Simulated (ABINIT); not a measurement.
# Completion of the band sum in GW: MgO (Fm-3m), part 2 of 2

Wanted: gap and time of MgO (Fm-3m) with truncated and completed band sums.

ABINIT 10.8.3.22 (patched build); PBE and many-body steps on it, plane waves. Known limits of the many-body steps: not at the basis limit; coarse k mesh.

So far. Step 3 (Screening, 4×4×4 mesh, 33 bands, screening to 152.4 eV): Local fields lower ε∞ by 6 %. On a Γ-centred mesh this coarse the value itself is usually too large, while a short band sum pulls it down. Step 4 (33 bands): The gap on the mesh goes from 4.89 eV to 7.01 eV, a correction of +2.11 eV.

### Step 6. 16 bands

This step: G0W0 on PBE, plane waves, norm-conserving pseudopotentials.

The input, run.abi:

```
acell 3*1.0 Angstrom
rprim 
  -0.000000000000 2.097001392700 2.097001392700
  2.097001392700 0.000000000000 2.097001392700
  2.097001392700 2.097001392700 0.000000000000
ntypat 2
znucl 12 8
natom 2
typat 1 2
xred 
  0.000000000000 0.000000000000 0.000000000000
  0.500000000000 0.500000000000 0.500000000000
pp_dirpath "pseudos"
pseudos "Mg.upf, O.upf"
ecut 38
ngkpt 4 4 4
nshiftk 1
shiftk 0 0 0
kptopt 1
chksymbreak 0
istwfk *1
occopt 1
irdwfk 1
optdriver 4
nband 16
gwcalctyp 0
ecutsigx 38
symsigma 1
nkptgw 1
kptgw 
  0.0000000000 0.0000000000 0.0000000000
bdgw 
  6 12
ecuteps 5.6
irdscr 1
ppmodel 1
indata_prefix "in"
outdata_prefix "out"
tmpdata_prefix "tmp"
```

Launch:

```
abinit run.abi > log
```

Numbers of over 12 decimals in the logs are rounded to 6 here.

What it wrote:

```text
.Version 10.8.3.22 of ABINIT. v10.8.2 released Aug 2026.

 Symmetries : space group Fm -3 m (#225); Bravais cF (face-center cubic)
[... echo of the input left out ...]
== DATASET  1 ==================================================================
-   mpi_nproc: 1, omp_nthreads: -1 (-1 if OMP is not activated)

--- !DatasetInfo
iteration_state: {dtset: 1, }
dimensions: {natom: 2, nkpt: 8, mband: 16, nsppol: 1, nspinor: 1, nspden: 1, mpw: 1411, }
cutoff_energies: {ecut:  38.0, pawecutdg:  -1.0, }
electrons: {nelect:   1.60000000E+01, charge:   0.00000000E+00, occopt:   1.00000000E+00, tsmear:   1.00000000E-02, }

 SIGMA: Calculation of the GW corrections

 Based on a program developped by R.W. Godby, V. Olevano, G. Onida, and L. Reining.
 Incorporated in ABINIT by V. Olevano, G.-M. Rignanese, and M. Torrent.
.Using double precision arithmetic ; gwpc =  8

[... cell and pseudopotentials left out ...]
--------------------------------------------------------------------------------

 ==== K-mesh for the wavefunctions ====
 Number of points in the irreducible wedge :     8
[... list of points left out ...]
 Together with 48 symmetry operations and time-reversal symmetry
 yields    64 points in the full Brillouin Zone.

 ==== Q-mesh for screening function ====
 Number of points in the irreducible wedge :     8
[... list of points left out ...]
 Together with 48 symmetry operations and time-reversal symmetry
 yields    64 points in the full Brillouin Zone.

 vcoul_init : cutoff-mode = AUXILIARY_FUNCTION
 q-points for optical limit:   1
     1)      0.000010    0.000020    0.000030
 setmesh: FFT mesh size selected  =    32x   32x   32
          total number of points  =        32768

 Number of electrons calculated from density =   16.0000; Expected =   16.0000
[...]
number of q-points in BZ                           64
 number of frequencies for dSigma/dE                 9
 frequency step for dSigma/dE [eV]                0.25
 number of omega for Sigma on real axis              0
 max omega for Sigma on real axis  [eV]           0.00
 zcut for avoiding poles [eV]                     0.10

 EPSILON^-1 parameters (SCR file):
 dimension of the eps^-1 matrix on file             65
 dimension of the eps^-1 matrix used                65
 number of plane-waves for wavefunctions          1411
 number of bands                                    16
 number of q-points in IBZ                           8
 number of frequencies                               2
 number of real frequencies                          1
 number of imag frequencies                          1

 matrix elements of self-energy operator (all in [eV])

 Perturbative Calculation

--- !SelfEnergy_ee
iteration_state: {dtset: 1, }
kpoint     : [   0.000,    0.000,    0.000, ]
spin       : 1
KS_gap     :    4.895
QP_gap     :    7.174
Delta_QP_KS:    2.279
data: !SigmaeeData |
     Band     E0 <VxcDFT>   SigX SigC(E0)      Z dSigC/dE  Sig(E)    E-E0       E
        6   4.841 -20.158 -25.612   4.784   0.806  -0.241 -20.698  -0.540   4.301
        7   4.841 -20.158 -25.612   4.784   0.806  -0.241 -20.698  -0.540   4.301
        8   4.841 -20.158 -25.612   4.784   0.806  -0.241 -20.698  -0.540   4.301
        9   9.736 -13.556  -8.781  -2.743   0.855  -0.169 -11.818   1.739  11.474
       10  20.877  -9.636  -3.703  -3.267   0.868  -0.152  -7.322   2.315  23.191
       11  20.877  -9.636  -3.703  -3.267   0.868  -0.152  -7.322   2.315  23.191
       12  20.877  -9.636  -3.703  -3.267   0.868  -0.152  -7.322   2.315  23.191

== END DATASET(S) ==============================================================
================================================================================

 -outvars: echo values of variables after computation  --------
           etotal      0.0000000000E+00
            nband          16
             nkpt           8
          spgroup         225
 [... the other variables as echoed above ...]

 Calculation completed.
```

Elapsed: 1.9 s, on 1 MPI rank of Intel Xeon Platinum 8375C at 2.90GHz (Ice Lake), shared host; peak memory 0.11 GiB.

This step gave:

```
G0W0 gap on the points computed              : 7.173 eV
starting gap on the mesh                     : 4.895 eV
k of the valence top                         : 0, 0, 0
k of the conduction bottom                   : 0, 0, 0
Z at the valence top                         : 0.806
Z at the conduction bottom                   : 0.855
least direct G0W0 gap on the computed points : 7.173 eV
```

Against G0W0 in ABINIT (4×4×4 mesh, 33 bands, screening to 152.4 eV, Godby-Needs plasmon pole), the gap moves by +0.165 eV.

### Step 7. Screening, 4×4×4 mesh, 16 bands, screening to 152.4 eV

This step: RPA screening on PBE, plane waves, norm-conserving pseudopotentials.

Edit run.abi of step 6 so:

```diff
@@ -23,15 +23,10 @@
 irdwfk 1
-optdriver 4
+optdriver 3
 nband 16
-gwcalctyp 0
-ecutsigx 38
-symsigma 1
-nkptgw 1
-kptgw 
-  0.0000000000 0.0000000000 0.0000000000
-bdgw 
-  6 12
 ecuteps 5.6
-irdscr 1
-ppmodel 1
+inclvkb 2
+awtr 1
+symchi 1
+gwcomp 1
+gwencomp 3
 indata_prefix "in"
```

Launch:

```
abinit run.abi > log
```

What it wrote:

```text
.Version 10.8.3.22 of ABINIT. v10.8.2 released Aug 2026.

 Symmetries : space group Fm -3 m (#225); Bravais cF (face-center cubic)
[... echo of the input left out ...]
== DATASET  1 ==================================================================
-   mpi_nproc: 1, omp_nthreads: -1 (-1 if OMP is not activated)

--- !DatasetInfo
iteration_state: {dtset: 1, }
dimensions: {natom: 2, nkpt: 8, mband: 16, nsppol: 1, nspinor: 1, nspden: 1, mpw: 1411, }
cutoff_energies: {ecut:  38.0, pawecutdg:  -1.0, }
[...]
--------------------------------------------------------------------------------
[... chi0 elements left out ...]
 For q-point:  0.000010 0.000020 0.000030
  dielectric constant =   3.1412
  dielectric constant without local fields =   3.3008

  Average fulfillment of the sum rule on Im[epsilon] for q-point    1 :    126.53  [%]
[... wings left out ...]
  q-point number  2        q = ( 0.250000, 0.000000, 0.000000) [r.l.u.]
--------------------------------------------------------------------------------
[... chi0 elements left out ...]
  Average fulfillment of the sum rule on Im[epsilon] for q-point    2 :    134.15  [%]

 [... 6 further q-points ...]
```

It took 7.1 s on 1 MPI rank; peak memory 0.11 GiB.

Numbers from this step:

| Quantity | Value |
| --- | --- |
| ε∞ with local fields, on this mesh, along the program's q direction | 3.141 |
| the same without local fields | 3.301 |
| plasma frequency | 34.59 eV |
| plane waves in the screening matrix | 65 |

### Step 8. 16 bands, completed

This step: G0W0 on PBE, plane waves, norm-conserving pseudopotentials.

Edit run.abi of step 7 so:

```diff
@@ -23,8 +23,15 @@
 irdwfk 1
-optdriver 3
+optdriver 4
 nband 16
+gwcalctyp 0
+ecutsigx 38
+symsigma 1
+nkptgw 1
+kptgw 
+  0.0000000000 0.0000000000 0.0000000000
+bdgw 
+  6 12
 ecuteps 5.6
-inclvkb 2
-awtr 1
-symchi 1
+irdscr 1
+ppmodel 1
 gwcomp 1
```

Launch:

```
abinit run.abi > log
```

What it wrote:

```text
.Version 10.8.3.22 of ABINIT. v10.8.2 released Aug 2026.

 Symmetries : space group Fm -3 m (#225); Bravais cF (face-center cubic)
[... echo of the input left out ...]
== DATASET  1 ==================================================================
-   mpi_nproc: 1, omp_nthreads: -1 (-1 if OMP is not activated)

--- !DatasetInfo
iteration_state: {dtset: 1, }
dimensions: {natom: 2, nkpt: 8, mband: 16, nsppol: 1, nspinor: 1, nspden: 1, mpw: 1411, }
cutoff_energies: {ecut:  38.0, pawecutdg:  -1.0, }
[...]
10  20.877  -9.636  -3.703  -4.036   0.875  -0.142  -7.975   1.661  22.538
       11  20.877  -9.636  -3.703  -4.036   0.875  -0.142  -7.975   1.661  22.538
       12  20.877  -9.636  -3.703  -4.036   0.875  -0.142  -7.975   1.661  22.538

== END DATASET(S) ==============================================================
================================================================================

 -outvars: echo values of variables after computation  --------
           etotal      0.0000000000E+00
            nband          16
             nkpt           8
          spgroup         225
 [... the other variables as echoed above ...]

 Calculation completed.
```

Wall time 2 s (1 MPI rank); peak memory 0.11 GiB.

This step gave:

```yaml
g0w0_gap_on_the_points_computed: 7.164 eV
starting_gap_on_the_mesh: 4.895 eV
k_of_the_valence_top: 0, 0, 0
k_of_the_conduction_bottom: 0, 0, 0
least_direct_g0w0_gap_on_the_computed_points: 7.164 eV
```

Against G0W0 in ABINIT (4×4×4 mesh, 33 bands, screening to 152.4 eV, Godby-Needs plasmon pole), the gap moves by +0.156 eV.

### Step 9. Screening, 4×4×4 mesh, 17 bands, screening to 152.4 eV

This step: RPA screening on PBE, plane waves, norm-conserving pseudopotentials.

Edit run.abi of step 8 so:

```diff
@@ -23,17 +23,8 @@
 irdwfk 1
-optdriver 4
-nband 16
-gwcalctyp 0
-ecutsigx 38
-symsigma 1
-nkptgw 1
-kptgw 
-  0.0000000000 0.0000000000 0.0000000000
-bdgw 
-  6 12
+optdriver 3
+nband 17
 ecuteps 5.6
-irdscr 1
-ppmodel 1
-gwcomp 1
-gwencomp 3
+inclvkb 2
+awtr 1
+symchi 1
 indata_prefix "in"
```

Launch:

```
abinit run.abi > log
```

What it wrote:

```text
.Version 10.8.3.22 of ABINIT. v10.8.2 released Aug 2026.

 Symmetries : space group Fm -3 m (#225); Bravais cF (face-center cubic)
[... echo of the input left out ...]
== DATASET  1 ==================================================================
-   mpi_nproc: 1, omp_nthreads: -1 (-1 if OMP is not activated)

--- !DatasetInfo
iteration_state: {dtset: 1, }
dimensions: {natom: 2, nkpt: 8, mband: 17, nsppol: 1, nspinor: 1, nspden: 1, mpw: 1411, }
cutoff_energies: {ecut:  38.0, pawecutdg:  -1.0, }
[...]
--------------------------------------------------------------------------------
[... chi0 elements left out ...]
 For q-point:  0.000010 0.000020 0.000030
  dielectric constant =   3.1455
  dielectric constant without local fields =   3.3211

  Average fulfillment of the sum rule on Im[epsilon] for q-point    1 :     13.03  [%]
[... wings left out ...]
  q-point number  2        q = ( 0.250000, 0.000000, 0.000000) [r.l.u.]
--------------------------------------------------------------------------------
[... chi0 elements left out ...]
  Average fulfillment of the sum rule on Im[epsilon] for q-point    2 :     33.39  [%]

 [... 6 further q-points ...]
```

It took 3.3 s on 1 MPI rank; peak memory 0.1 GiB.

Numbers from this step:

* ε∞ with local fields, on this mesh, along the program's q direction: 3.146
* the same without local fields: 3.321
* plasma frequency: 34.59 eV
* plane waves in the screening matrix: 65

### Step 10. 17 bands

This step: G0W0 on PBE, plane waves, norm-conserving pseudopotentials.

Edit run.abi of step 9 so:

```diff
@@ -23,8 +23,15 @@
 irdwfk 1
-optdriver 3
+optdriver 4
 nband 17
+gwcalctyp 0
+ecutsigx 38
+symsigma 1
+nkptgw 1
+kptgw 
+  0.0000000000 0.0000000000 0.0000000000
+bdgw 
+  6 12
 ecuteps 5.6
-inclvkb 2
-awtr 1
-symchi 1
+irdscr 1
+ppmodel 1
 indata_prefix "in"
```

Launch:

```
abinit run.abi > log
```

What it wrote:

```text
.Version 10.8.3.22 of ABINIT. v10.8.2 released Aug 2026.

 Symmetries : space group Fm -3 m (#225); Bravais cF (face-center cubic)
[... echo of the input left out ...]
== DATASET  1 ==================================================================
-   mpi_nproc: 1, omp_nthreads: -1 (-1 if OMP is not activated)

--- !DatasetInfo
iteration_state: {dtset: 1, }
dimensions: {natom: 2, nkpt: 8, mband: 17, nsppol: 1, nspinor: 1, nspden: 1, mpw: 1411, }
cutoff_energies: {ecut:  38.0, pawecutdg:  -1.0, }
[...]
10  20.877  -9.636  -3.703  -3.338   0.869  -0.150  -7.380   2.257  23.134
       11  20.877  -9.636  -3.703  -3.338   0.869  -0.150  -7.380   2.257  23.134
       12  20.877  -9.636  -3.703  -3.338   0.869  -0.150  -7.380   2.257  23.134

== END DATASET(S) ==============================================================
================================================================================

 -outvars: echo values of variables after computation  --------
           etotal      0.0000000000E+00
            nband          17
             nkpt           8
          spgroup         225
 [... the other variables as echoed above ...]

 Calculation completed.
```

Wall time 1.9 s (1 MPI rank); peak memory 0.11 GiB.

This step gave:

```
G0W0 gap on the points computed              : 7.155 eV
starting gap on the mesh                     : 4.895 eV
k of the valence top                         : 0, 0, 0
k of the conduction bottom                   : 0, 0, 0
least direct G0W0 gap on the computed points : 7.155 eV
```

Against G0W0 in ABINIT (4×4×4 mesh, 33 bands, screening to 152.4 eV, Godby-Needs plasmon pole), the gap moves by +0.147 eV.

### Step 11. Screening, 4×4×4 mesh, 17 bands, screening to 152.4 eV

This step: RPA screening on PBE, plane waves, norm-conserving pseudopotentials.

Edit run.abi of step 10 so:

```diff
@@ -23,15 +23,10 @@
 irdwfk 1
-optdriver 4
+optdriver 3
 nband 17
-gwcalctyp 0
-ecutsigx 38
-symsigma 1
-nkptgw 1
-kptgw 
-  0.0000000000 0.0000000000 0.0000000000
-bdgw 
-  6 12
 ecuteps 5.6
-irdscr 1
-ppmodel 1
+inclvkb 2
+awtr 1
+symchi 1
+gwcomp 1
+gwencomp 3
 indata_prefix "in"
```

Launch:

```
abinit run.abi > log
```

What it wrote:

```text
.Version 10.8.3.22 of ABINIT. v10.8.2 released Aug 2026.

 Symmetries : space group Fm -3 m (#225); Bravais cF (face-center cubic)
[... echo of the input left out ...]
== DATASET  1 ==================================================================
-   mpi_nproc: 1, omp_nthreads: -1 (-1 if OMP is not activated)

--- !DatasetInfo
iteration_state: {dtset: 1, }
dimensions: {natom: 2, nkpt: 8, mband: 17, nsppol: 1, nspinor: 1, nspden: 1, mpw: 1411, }
cutoff_energies: {ecut:  38.0, pawecutdg:  -1.0, }
[...]
--------------------------------------------------------------------------------
[... chi0 elements left out ...]
 For q-point:  0.000010 0.000020 0.000030
  dielectric constant =   3.1539
  dielectric constant without local fields =   3.3211

  Average fulfillment of the sum rule on Im[epsilon] for q-point    1 :    124.30  [%]
[... wings left out ...]
  q-point number  2        q = ( 0.250000, 0.000000, 0.000000) [r.l.u.]
--------------------------------------------------------------------------------
[... chi0 elements left out ...]
  Average fulfillment of the sum rule on Im[epsilon] for q-point    2 :    129.61  [%]

 [... 6 further q-points ...]
```

Wall time 7.5 s (1 MPI rank); peak memory 0.11 GiB.

This step gave:

- ε∞ with local fields, on this mesh, along the program's q direction: 3.154
- the same without local fields: 3.321
- plasma frequency: 34.59 eV
- plane waves in the screening matrix: 65

### Step 12. 17 bands, completed

This step: G0W0 on PBE, plane waves, norm-conserving pseudopotentials.

Edit run.abi of step 11 so:

```diff
@@ -23,8 +23,15 @@
 irdwfk 1
-optdriver 3
+optdriver 4
 nband 17
+gwcalctyp 0
+ecutsigx 38
+symsigma 1
+nkptgw 1
+kptgw 
+  0.0000000000 0.0000000000 0.0000000000
+bdgw 
+  6 12
 ecuteps 5.6
-inclvkb 2
-awtr 1
-symchi 1
+irdscr 1
+ppmodel 1
 gwcomp 1
```

Launch:

```
abinit run.abi > log
```

What it wrote:

```text
.Version 10.8.3.22 of ABINIT. v10.8.2 released Aug 2026.

 Symmetries : space group Fm -3 m (#225); Bravais cF (face-center cubic)
[... echo of the input left out ...]
== DATASET  1 ==================================================================
-   mpi_nproc: 1, omp_nthreads: -1 (-1 if OMP is not activated)

--- !DatasetInfo
iteration_state: {dtset: 1, }
dimensions: {natom: 2, nkpt: 8, mband: 17, nsppol: 1, nspinor: 1, nspden: 1, mpw: 1411, }
cutoff_energies: {ecut:  38.0, pawecutdg:  -1.0, }
[...]
10  20.877  -9.636  -3.703  -4.090   0.869  -0.150  -8.034   1.603  22.480
       11  20.877  -9.636  -3.703  -4.090   0.869  -0.150  -8.034   1.603  22.480
       12  20.877  -9.636  -3.703  -4.090   0.869  -0.150  -8.034   1.603  22.480

== END DATASET(S) ==============================================================
================================================================================

 -outvars: echo values of variables after computation  --------
           etotal      0.0000000000E+00
            nband          17
             nkpt           8
          spgroup         225
 [... the other variables as echoed above ...]

 Calculation completed.
```

Wall time 2 s (1 MPI rank); peak memory 0.11 GiB.

This step gave:

```yaml
g0w0_gap_on_the_points_computed: 7.154 eV
starting_gap_on_the_mesh: 4.895 eV
k_of_the_valence_top: 0, 0, 0
k_of_the_conduction_bottom: 0, 0, 0
least_direct_g0w0_gap_on_the_computed_points: 7.154 eV
```

Against G0W0 in ABINIT (4×4×4 mesh, 33 bands, screening to 152.4 eV, Godby-Needs plasmon pole), the gap moves by +0.146 eV.

### Step 13. Side by side

Times are wall times on 1 MPI rank of Intel Xeon Platinum 8375C at 2.90GHz (Ice Lake), shared host, good to a factor of about two. A run's time includes the screening step that it read.

| run | mesh | bands | screening cutoff (eV) | DFT gap (eV) | gap on the mesh (eV) | direct (eV) | ε∞ used | time |
| --- | --- | --- | --- | --- | --- | --- | --- | --- |
| 33 bands | 4×4×4 | 33 | 152.4 | 4.895 | 7.008 | 7.008 | 3.19 | 8.6 s |
| 16 bands | 4×4×4 | 16 | 152.4 | 4.895 | 7.173 | 7.173 | 3.13 | 4.9 s |
| 16 bands, completed | 4×4×4 | 16 | 152.4 | 4.895 | 7.164 | 7.164 | 3.14 | 9.2 s |
| 17 bands | 4×4×4 | 17 | 152.4 | 4.895 | 7.155 | 7.155 | 3.15 | 5.2 s |
| 17 bands, completed | 4×4×4 | 17 | 152.4 | 4.895 | 7.154 | 7.154 | 3.15 | 9.5 s |

### Step 14. What came out

- 33 bands: 7.008 eV
- 16 bands: 7.173 eV
- 16 bands, completed: 7.164 eV
- 17 bands: 7.155 eV
- 17 bands, completed: 7.154 eV

16 bands: +0.165 eV against 33 bands. 16 bands, completed: +0.156 eV against 33 bands. 17 bands: +0.147 eV against 33 bands. 17 bands, completed: +0.146 eV against 33 bands. The row with most bands is itself short of the limit, so it is no exact reference, and agreement of a truncated run with it can be a cancellation between the edges. In the G0W0 runs levels were corrected at 1 k point alone, so a gap called «on the mesh» is the least over those, and an edge elsewhere would be missed. The 4×4×4 mesh is coarse for this cell, which bears on the long-range parts of exchange and screening.

[Paths, hosts, dates, memory and timing lines, banners, echoed tables and standing remarks are left out of the program output.]

[Logs are printed without paths, hosts, clocks, repeated set-up lines and the standing remarks that a program may print on its own settings, such as how far it seeks lower states.]

[Runs of the session that timed out or met a known fault of the program may be left out.]

[Hosts, paths, dates, database ids (printed as entryN), source tags and the programs' standing remarks are cut or masked in the printed files.]

[G0W0 gaps are taken among the corrected bands and points alone; a level outside them can change the order at an edge.]

[Where the unnamed code stands beside ABINIT at settings called matched, ABINIT's density can come from a denser mesh and the files from another edition; pairs whose starting gaps differed by over 0.03 eV were left out, so agreement reads better than it is.]
